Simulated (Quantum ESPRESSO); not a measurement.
# O K-edge XANES of RbPO3 (Cmcm), part 3 of 4

Aim: the near-edge shape at the O K edge of RbPO3 (Cmcm), and what the core hole does to it.

Quantum ESPRESSO 7.5; X-ray absorption near-edge structure, plane-wave PAW PBEsol, one-electron final states by a Lanczos continued fraction.

So far. Step 5 (Spectrum without a core hole, O atom 7): Main maxima below 24 eV (height): 3.5 eV (1.56), 7.0 eV (2.19), 11.1 eV (0.88), 15.5 eV (0.82) and 17.1 eV (0.85). 

### 10. Spectrum with FCH, O atom 5

The Lanczos recursion gives the spectrum without computing empty bands; each polarisation needs a run of its own on the full k mesh. xe0 is set between filled and empty states, and states below it are cut. The file of filecore holds the core orbital, taken from the hole-free data set.

xspectra.in reads:

```
&input_xspectra
   calculation='xanes_dipole', edge='K'
   prefix='x', outdir='tmp', xiabs=3, xe0=3.6701
   xonly_plot=.false., x_save_file='xanes.sav'
   xniter=3000, xcheck_conv=20, xerror=0.005
   xcoordcrys=.false., xepsilon(1)=1, xepsilon(2)=0, xepsilon(3)=0
/
&plot
   xnepoint=413, xemin=-10, xemax=45, terminator=.true., cut_occ_states=.true.
   xgamma=0.4
/
&pseudos
   filecore='../O.wfc'
/
&cut_occ
   cut_desmooth=0.1, cut_stepl=0.05, cut_stepu=0.05, cut_ierror=1e-5
/
5 4 4 0 0 0
```

xspectra_1.in, as its differences from xspectra.in of step 10:

```diff
@@ -5,3 +5,3 @@
    xniter=3000, xcheck_conv=20, xerror=0.005
-   xcoordcrys=.false., xepsilon(1)=1, xepsilon(2)=0, xepsilon(3)=0
+   xcoordcrys=.false., xepsilon(1)=0, xepsilon(2)=1, xepsilon(3)=0
 /
```

xspectra_2.in, as its differences from xspectra_1.in of step 10:

```diff
@@ -5,3 +5,3 @@
    xniter=3000, xcheck_conv=20, xerror=0.005
-   xcoordcrys=.false., xepsilon(1)=0, xepsilon(2)=1, xepsilon(3)=0
+   xcoordcrys=.false., xepsilon(1)=0, xepsilon(2)=0, xepsilon(3)=1
 /
```

Run with:

```console
$ OMP_NUM_THREADS=1 mpirun --oversubscribe --bind-to none -np 4 xspectra.x -nk 4 -in xspectra.in > xspectra.out
```

The log of the run:

```text
     [... banner and references ...]
Reading input_file

     calculation: xanes_dipole

     xepsilon  [cartesian coordinates]:   1.000000   0.000000   0.000000

     xonly_plot: FALSE
        => complete calculation: Lanczos + spectrum plot

     filecore (core-wavefunction file): ../O.wfc

     main plot parameters:
        cut_occ_states: TRUE
        gamma_mode:  constant
        -> using xgamma [eV]:  0.40
        xemin [eV]: -10.00
        xemax [eV]:  45.00
        xnepoint:  413
        xe0 [eV]:   3.670100 (energy zero read in input file)

     WARNING: variable ef_r is obsolete

                      Reading SCF save directory: x.save

     tmp/x.save/

     Exchange-correlation= PBESOL
                           (   1   4  10   8   0   0   0)

     G-vector sticks info

                           Getting the Fermi energy

     From SCF save directory:
        ehomo [eV]:    1.5572 (highest occupied level)
        elumo [eV]:    5.7829 (lowest occupied level)
        ef    [eV]:    1.5572

     -> ef (in eV) will be written in x_save_file

                           Energy zero of the spectrum

     -> ef will NOT be used as energy zero of the spectrum
       (because xe0 read in input file)

     G-vector sticks info

     bravais-lattice index     =            0
     lattice parameter (alat)  =       9.1889  a.u.
     unit-cell volume          =    1333.5924 (a.u.)^3
     number of atoms/cell      =           10
     number of atomic types    =            4
     number of electrons       =        64.00
     number of Kohn-Sham states=           36
     kinetic-energy cutoff     =      50.0000  Ry
     charge density cutoff     =     360.0000  Ry
     Exchange-correlation= PBESOL
                           (   1   4  10   8   0   0   0)

     celldm(1)=   9.188852  celldm(2)=   0.000000  celldm(3)=   0.000000
     celldm(4)=   0.000000  celldm(5)=   0.000000  celldm(6)=   0.000000

     crystal axes: (cart. coord. in units of alat)
               a(1) = (   0.000000   0.000000  -1.000000 )
               a(2) = (  -1.249095   0.000000   0.000000 )
               a(3) = (  -0.624548   1.376080   0.000000 )

     reciprocal axes: (cart. coord. in units 2 pi/alat)
               b(1) = (  0.000000  0.000000 -1.000000 )
               b(2) = ( -0.800580 -0.363351 -0.000000 )
               b(3) = (  0.000000  0.726702  0.000000 )

     PseudoPot. #1 for Rb:     Pseudo is Projector augmented-wave + core cor, Zval =  9.0

     ../pp/P.pbesol-nl-kjpaw.UPF
     Pseudo is Projector augmented-wave + core cor, Zval =  5.0
     Shape of augmentation charge: PSQ
     Using radial grid of 1147 points,  4 beta functions with:
                l(1) =   0
                l(2) =   0
                l(3) =   1
                l(4) =   1
     Q(r) pseudized with 0 coefficients

     ../pp/O.pbesol-n-kjpaw-1sch.UPF
     Pseudo is Projector augmented-wave + core cor, Zval =  7.0
     Shape of augmentation charge: PSQ
     Using radial grid of 1095 points,  4 beta functions with:
                l(1) =   0
[...]
Q(r) pseudized with 0 coefficients

     ../pp/O.pbesol-n-kjpaw.UPF
     Pseudo is Projector augmented-wave + core cor, Zval =  6.0
     Shape of augmentation charge: PSQ
     Using radial grid of 1095 points,  4 beta functions with:
[...]
l(2) =   0
                l(3) =   1
                l(4) =   1
     Q(r) pseudized with 0 coefficients

     atomic species   valence    mass     pseudopotential
     Rb                9.00     1.00000     Rb( 1.00)
     P                 5.00     1.00000     P ( 1.00)
     O0                7.00     1.00000     O ( 1.00)
     O                 6.00     1.00000     O ( 1.00)

      4 Sym. Ops., with inversion, found

   Cartesian axes

     site n.     atom                  positions (alat units)
         1        Rb     tau(   1) = (  -1.2490952   0.9464241  -0.2500000  )
         2        Rb     tau(   2) = (  -0.6245476   0.4296564  -0.7500000  )
[...]
k(    3) = (   0.0000000   0.3633508   0.0000000), wk =   0.0250000
        k(    4) = (   0.0000000   0.5450263   0.0000000), wk =   0.0250000
        k(    5) = (  -0.2001449  -0.0908377   0.0000000), wk =   0.0250000
[...]
k(   78) = (  -0.6004346  -0.0908377  -0.8000000), wk =   0.0250000
        k(   79) = (  -0.6004346   0.0908377  -0.8000000), wk =   0.0250000
        k(   80) = (  -0.6004346   0.2725131  -0.8000000), wk =   0.0250000

     Dense  grid:   153861 G-vectors     FFT dimensions: (  60,  72,  90)

     Smooth grid:    63745 G-vectors     FFT dimensions: (  45,  54,  64)

     The potential is recalculated from file :
     tmp/x.save/charge-density

     Starting wfcs are   48 atomic wfcs
     Checking if some PAW data can be deallocated...

               Reading core wavefunction file for the absorbing atom

     ../O.wfc successfully read

                              Attributing the PAW radii
                     for the absorbing atom [units: Bohr radius]

        PAW proj 1: r_paw(l= 0)= 1.95  (1.5*r_cut)
        PAW proj 2: r_paw(l= 0)= 1.95  (1.5*r_cut)
        PAW proj 3: r_paw(l= 1)= 2.03  (1.5*r_cut)
        PAW proj 4: r_paw(l= 1)= 2.03  (1.5*r_cut)

        NB: The calculation will not necessary use all these r_paw values.
            - For a edge in the electric-dipole approximation,
              only the r_paw(l=1) values are used.
            - For a K edge in the electric-quadrupole approximation,
              only the r_paw(l=2) values are used.

            - For a L2 or L3 edge in the electric-quadrupole approximation,

              all projectors (s, p and d) are used.

                          Starting XANES calculation
                     in the electric dipole approximation

     Method of calculation based on the Lanczos recursion algorithm
        - STEP 1: Construction of a kpoint-dependent Lanczos basis,
          in which the Hamiltonian is tridiagonal (each 'iter'
          corresponds to the calculation of one more Lanczos vector)
        - STEP 2: Calculation of the cross-section as a continued fraction
          averaged over the k-points.

     ... Begin STEP 1 ...

        Radial transition matrix element(s) used in the calculation of the
        initial vector of the Lanczos basis (|tilde{phi}_abs> normalized)
        | For PAW proj. (l=1) #1: radial matrix element =   0.159558625
        | For PAW proj. (l=1) #2: radial matrix element =   0.204266769

NB: the    20 k-point are not all listed below because npool=  4
        |-------------------------------------------------------------
        ! k-point #     1:  ( 0.0000,  0.0000,  0.0000),  0.0250,   1
        |-------------------------------------------------------------
 okvan= T
        |   Norm of the initial Lanczos vector: 0.11038332E+00
        |   Estimated error at iter     20:   0.99737774
        |   Estimated error at iter     40:   0.30335350
        |   Estimated error at iter     60:   0.16043246
        |   Estimated error at iter     80:   0.16103919
        |   Estimated error at iter    100:   0.04757598
[...]
!   => CONVERGED at iter    260 with error=  0.00186349
        |-------------------------------------------------------------
        ! k-point #     2:  ( 0.0000,  0.1817,  0.0000),  0.0250,   1
        |-------------------------------------------------------------
 okvan= T
        |   Norm of the initial Lanczos vector: 0.11038089E+00
[...]
!   => CONVERGED at iter    320 with error=  0.00352966
        |-------------------------------------------------------------
     [... 17 further k-points ...]
        ! k-point #    20:  ( 0.0000,  0.5450, -0.2000),  0.0250,   1
        |-------------------------------------------------------------
 okvan= T
        |   Norm of the initial Lanczos vector: 0.11037878E+00
[...]
|   Estimated error at iter    240:   0.01853289
        |   Estimated error at iter    260:   0.00906140
        |   Estimated error at iter    280:   0.00504127
        !   => CONVERGED at iter    300 with error=  0.00377632

     Results of STEP 1 successfully written in x_save_file
     x_save_file name:
     ->  xanes.sav
     x_save_file version:  2

     ... End STEP 1 ...

     ... Begin STEP 2 ...

     The spectrum is calculated using the following parameters:
        xe0 [eV]:    3.6701
        the occupied states are elimintate from the spectrum
        xemin [eV]: -10.00
        xemax [eV]:  45.00
        xnepoint:  413
        constant broadening parameter [eV]:    0.400
        Core level energy [eV]:  -543.1
         (from electron binding energy of neutral atoms in X-ray data booklet)

     Cross-section successfully written in xanes.dat

     ... End STEP 2 ...

                                END JOB XSpectra
```

Run time: 2.5 min. Hardware: 4 MPI ranks of Intel Xeon Platinum 8488C (Sapphire Rapids), shared host; peak memory 0.23 GiB; 9.8 min of CPU time.

The O K spectrum, O atom 5, full core hole (charged cell) (energy from the lowest empty level; intensity scaled to a mean of 1 over the first 20 eV; the points at xe0, where the cut of filled states can leave a spike, are interpolated; polarised curves are means over the symmetry-equivalent atoms):

```
E (eV)  isotropic  ε ∥ x  ε ∥ y  ε ∥ z
  -2.0       0.05   0.03   0.06   0.07
  -1.5       0.06   0.04   0.07   0.08
  -1.0       0.08   0.04   0.08   0.11
  -0.5       0.10   0.05   0.10   0.15
   0.0       0.14   0.06   0.13   0.23
   0.5       0.25   0.08   0.19   0.48
   1.0       0.37   0.11   0.28   0.71
   1.5       0.51   0.16   0.46   0.91
   2.0       0.78   0.28   0.91   1.15
   2.5       1.49   0.55   1.96   1.97
   3.0       2.20   1.05   3.04   2.52
   3.5       2.25   1.62   3.14   1.98
   4.0       2.16   2.02   2.38   2.09
   4.5       2.79   1.91   3.17   3.30
   5.0       2.93   1.52   3.75   3.53
   5.5       2.21   1.12   2.47   3.04
   6.0       1.66   1.00   1.34   2.63
   6.5       1.45   1.00   0.98   2.36
   7.0       1.44   1.17   0.92   2.24
   7.5       1.29   1.61   0.73   1.52
   8.0       1.02   1.55   0.57   0.95
   8.5       0.70   0.98   0.43   0.68
   9.0       0.56   0.70   0.43   0.56
   9.5       0.52   0.53   0.46   0.57
  10.0       0.62   0.58   0.53   0.74
  10.5       0.79   0.86   0.60   0.90
  11.0       0.96   1.37   0.84   0.68
  11.5       1.04   1.52   0.99   0.61
  12.0       0.91   1.25   0.89   0.58
  12.5       0.89   1.08   0.97   0.62
  13.0       0.90   0.98   1.09   0.62
  13.5       0.87   0.82   1.15   0.64
  14.0       0.83   0.70   1.12   0.68
  14.5       0.71   0.60   0.84   0.69
  15.0       0.67   0.56   0.65   0.79
  15.5       0.57   0.43   0.50   0.80
  16.0       0.46   0.31   0.39   0.69
  16.5       0.35   0.25   0.31   0.49
  17.0       0.37   0.23   0.37   0.51
  17.5       0.39   0.20   0.42   0.57
  18.0       0.39   0.18   0.46   0.53
  18.5       0.42   0.19   0.50   0.56
  19.0       0.46   0.21   0.53   0.65
  19.5       0.51   0.25   0.55   0.75
  20.0       0.55   0.28   0.55   0.83
  20.5       0.65   0.32   0.59   1.05
  21.0       0.65   0.35   0.60   1.01
  21.5       0.64   0.43   0.68   0.82
  22.0       0.63   0.49   0.72   0.70
  22.5       0.63   0.45   0.77   0.67
  23.0       0.61   0.42   0.77   0.65
  23.5       0.56   0.42   0.66   0.59
  24.0       0.55   0.43   0.71   0.51
  24.5       0.65   0.49   0.85   0.61
  25.0       0.68   0.55   0.81   0.69
  25.5       0.67   0.56   0.77   0.68
  26.0       0.69   0.55   0.84   0.68
  26.5       0.67   0.52   0.79   0.70
  27.0       0.62   0.52   0.70   0.65
  27.5       0.63   0.59   0.71   0.58
  28.0       0.65   0.59   0.72   0.63
  28.5       0.68   0.62   0.74   0.67
  29.0       0.62   0.62   0.61   0.62
  29.5       0.56   0.63   0.53   0.53
  30.0       0.55   0.65   0.49   0.50
  30.5       0.57   0.68   0.47   0.54
  31.0       0.54   0.66   0.43   0.53
  31.5       0.54   0.62   0.44   0.56
  32.0       0.51   0.56   0.48   0.50
```

Main maxima below 24 eV (height): 3.2 eV (2.31), 4.8 eV (3.00), 11.4 eV (1.06) and 20.6 eV (0.66). 

The hole costs E(hole) − E(ground) = 534.39 eV, and the lowest empty level of the hole cell lies at 5.78 eV, which puts the zero at 540.17 eV. One term is added: -8.91 eV, since the hole is spin-paired here and a spin-polarised one costs that much less in the free atom (computed apart). The photon energy is then 531.26 eV. The functional and the charged cell's background leave an error in such absolute values: in the free atom PBEsol prices this hole 2.1 eV below PBE (computed apart), and PBE is itself good to a few eV.

### 11. Another broadening

The final state's lifetime shortens with energy, so measured features broaden above the edge; the saved Lanczos coefficients are redrawn with a width that grows.

xspectra_plot.in reads:

```
&input_xspectra
   calculation='xanes_dipole', edge='K'
   prefix='x', outdir='tmp', xiabs=3, xe0=3.6701
   xonly_plot=.true., x_save_file='xanes.sav'
   xniter=3000, xcheck_conv=20, xerror=0.005
   xcoordcrys=.false., xepsilon(1)=1, xepsilon(2)=0, xepsilon(3)=0
/
&plot
   xnepoint=413, xemin=-10, xemax=45, terminator=.true., cut_occ_states=.true.
   gamma_mode='variable', gamma_energy(1)=4, gamma_energy(2)=25, gamma_value(1)=0.3, gamma_value(2)=2.5
/
&pseudos
   filecore='../O.wfc'
/
&cut_occ
   cut_desmooth=0.1, cut_stepl=0.05, cut_stepu=0.05, cut_ierror=1e-5
/
5 4 4 0 0 0
```

Run with:

```console
$ OMP_NUM_THREADS=1 xspectra.x -in xspectra_plot.in > xspectra_plot.out
```

The log of the run:

```text
     [... banner and references ...]
Reading input_file
     -------------------------------------------------------------------------

     calculation: xanes_dipole

     xonly_plot: TRUE
        => only the spectrum plot

     main plot parameters:
        cut_occ_states: TRUE
        gamma_mode:  variable
        -> first, constant up to point ( 4.00, 0.30) [eV]
        -> then, linear up to point (25.00, 2.50) [eV]
        -> finally, constant up to xemax
        xemin [eV]: -10.00
        xemax [eV]:  45.00
        xnepoint:  413
[...]
xemin [eV]: -10.00
        xemax [eV]:  45.00
        xnepoint:  413
        energy-dependent broadening parameter:
         -> first, constant up to point ( 4.00, 0.30) [eV]
         -> then, linear up to point (25.00, 2.50) [eV]
         -> finally, constant up to xemax
        Core level energy [eV]:  -543.1
         (from electron binding energy of neutral atoms in X-ray data booklet)

     Cross-section successfully written in xanes.dat

     -------------------------------------------------------------------------
                                END JOB XSpectra
     -------------------------------------------------------------------------
[key lines of the parts left out:]
Fermi level [eV]:   1.5572
```

It took 4.6 s on 1 MPI rank; peak memory 0.05 GiB.

With a Lorentzian half width 0.3 eV up to 4 eV, rising linearly to 2.5 eV at 25 eV (counted from xe0, 2.1 eV below the zero used here), the maxima are 3.2 eV (2.26), 4.7 eV (2.64) and 11.5 eV (0.87).

### 12. Spectrum with FCH, other settings, O atom 5

Another set-up is tried: limit of Lanczos steps from 3000 to low.

xspectra.in: that of step 10 with these lines changed.

```diff
@@ -4,3 +4,3 @@
    xonly_plot=.false., x_save_file='xanes.sav'
-   xniter=3000, xcheck_conv=20, xerror=0.005
+   xniter=20, xcheck_conv=20, xerror=0.005
    xcoordcrys=.false., xepsilon(1)=1, xepsilon(2)=0, xepsilon(3)=0
```

Run with:

```console
$ OMP_NUM_THREADS=1 mpirun --oversubscribe --bind-to none -np 4 xspectra.x -nk 4 -in xspectra.in > xspectra.out
```

The log of the run:

```text
     [... banner and references ...]
Reading input_file

     calculation: xanes_dipole

     xepsilon  [cartesian coordinates]:   1.000000   0.000000   0.000000

     xonly_plot: FALSE
        => complete calculation: Lanczos + spectrum plot

     filecore (core-wavefunction file): ../O.wfc

     main plot parameters:
        cut_occ_states: TRUE
        gamma_mode:  constant
        -> using xgamma [eV]:  0.40
        xemin [eV]: -10.00
        xemax [eV]:  45.00
        xnepoint:  413
        xe0 [eV]:   3.670100 (energy zero read in input file)

[...]
Results of STEP 1 successfully written in x_save_file
     x_save_file name:
     ->  xanes.sav
     x_save_file version:  2

     ... End STEP 1 ...

     ... Begin STEP 2 ...

     The spectrum is calculated using the following parameters:
        xe0 [eV]:    3.6701
        the occupied states are elimintate from the spectrum
        xemin [eV]: -10.00
        xemax [eV]:  45.00
        xnepoint:  413
        constant broadening parameter [eV]:    0.400
        Core level energy [eV]:  -543.1
         (from electron binding energy of neutral atoms in X-ray data booklet)

     Cross-section successfully written in xanes.dat

     ... End STEP 2 ...

                                END JOB XSpectra
```

It took 22 s on 4 MPI ranks; peak memory 0.24 GiB.

No converged result was reached; the numbers in the log don't describe the system.

The fault put into the input: too few Lanczos steps.

The first core-hole run, which has the sound setting, is the one that is kept.

### 13. Cell with FCH, O atom 7

The holes are 4.9 Å apart. The excited electron is left out and a uniform background balances the charge.

scf.in reads:

```
&control
   calculation='scf', prefix='x', pseudo_dir='../pp', outdir='tmp', tprnfor=.true.
/
&system
   ibrav=0, nat=10, ntyp=4, nbnd=36
   ecutwfc=50, ecutrho=360
   occupations='fixed'
   tot_charge=1
/
&electrons
   conv_thr=1.0e-07, electron_maxstep=120
   mixing_beta=0.5
/
ATOMIC_SPECIES
Rb 1.0 Rb.pbesol-spn-kjpaw.UPF
P 1.0 P.pbesol-nl-kjpaw.UPF
O 1.0 O.pbesol-n-kjpaw.UPF
O0 1.0 O.pbesol-n-kjpaw-1sch.UPF
CELL_PARAMETERS angstrom
  0.00000000 0.00000000 -4.86253100
  -6.07376400 0.00000000 0.00000000
  -3.03688200 6.69123400 0.00000000
ATOMIC_POSITIONS crystal
Rb   0.25000000 0.65611600 0.68776800
Rb   0.75000000 0.34388400 0.31223200
P    0.25000000 0.92239700 0.15520600
P    0.75000000 0.07760300 0.84479400
O    0.00000000 0.00000000 0.00000000
O    0.50000000 0.00000000 0.00000000
O0   0.75000000 0.92111600 0.73121300
O    0.75000000 0.34767100 0.73121300
O    0.25000000 0.07888400 0.26878700
O    0.25000000 0.65232900 0.26878700
K_POINTS automatic
4 3 3 0 0 0
```

Run with:

```console
$ OMP_NUM_THREADS=1 mpirun --oversubscribe --bind-to none -np 4 pw.x -nk 4 -in scf.in > scf.out
```

The log of the run:

```text
     [... banner and references ...]
[banner, memory and clock lines left out]
using ibrav=0 with symmetry is DISCOURAGED, use correct ibrav instead

     G-vector sticks info

     bravais-lattice index     =            0
     lattice parameter (alat)  =       9.1889  a.u.
     unit-cell volume          =    1333.5924 (a.u.)^3
     number of atoms/cell      =           10
     number of atomic types    =            4
     number of electrons       =        64.00
[...]
Forces acting on atoms (cartesian axes, Ry/au):

     atom    1 type  1   force =     0.01613376   -0.01142584    0.00000000
     atom    2 type  1   force =    -0.00505344   -0.00955648   -0.00000000
     atom    3 type  2   force =     0.01467644    0.08264955    0.00000000
[...]
atom    9 type  3   force =     0.00138227   -0.01113906    0.00000000
     atom   10 type  3   force =    -0.00242564   -0.00926671   -0.00000000

     Total force =     0.366668     Total SCF correction =     0.000196

     XML data file, charge density, pseudopotentials, collected wavefunctions
[key lines of the parts left out:]
!    total energy              =    -839.34056742 Ry
convergence has been achieved in  16 iterations
```

Elapsed: 47 s, on 4 MPI ranks; peak memory 0.31 GiB.

Energy with the hole: -192457.861 eV, cores included.

(Part 3 of 4 ends here.)

[Banner, clock and machine lines of the logs are left out without a mark of their own.]

[Logs are printed without paths, hosts, clocks, repeated set-up lines and the standing remarks that a program may print on its own settings, such as how far it seeks lower states.]

[Hosts, paths, dates, database ids (printed as entryN), source tags and the programs' standing remarks are cut or masked in the printed files.]

[Lists of maxima count a maximum above −3 eV only where it reaches 4 % of the highest in the window and stands out from its surroundings by 2 % of it (1.5 % where it reaches 55 %); shoulders and weaker maxima are passed over, and of the rest the first, up to two pre-edge ones and the few strongest are named.]
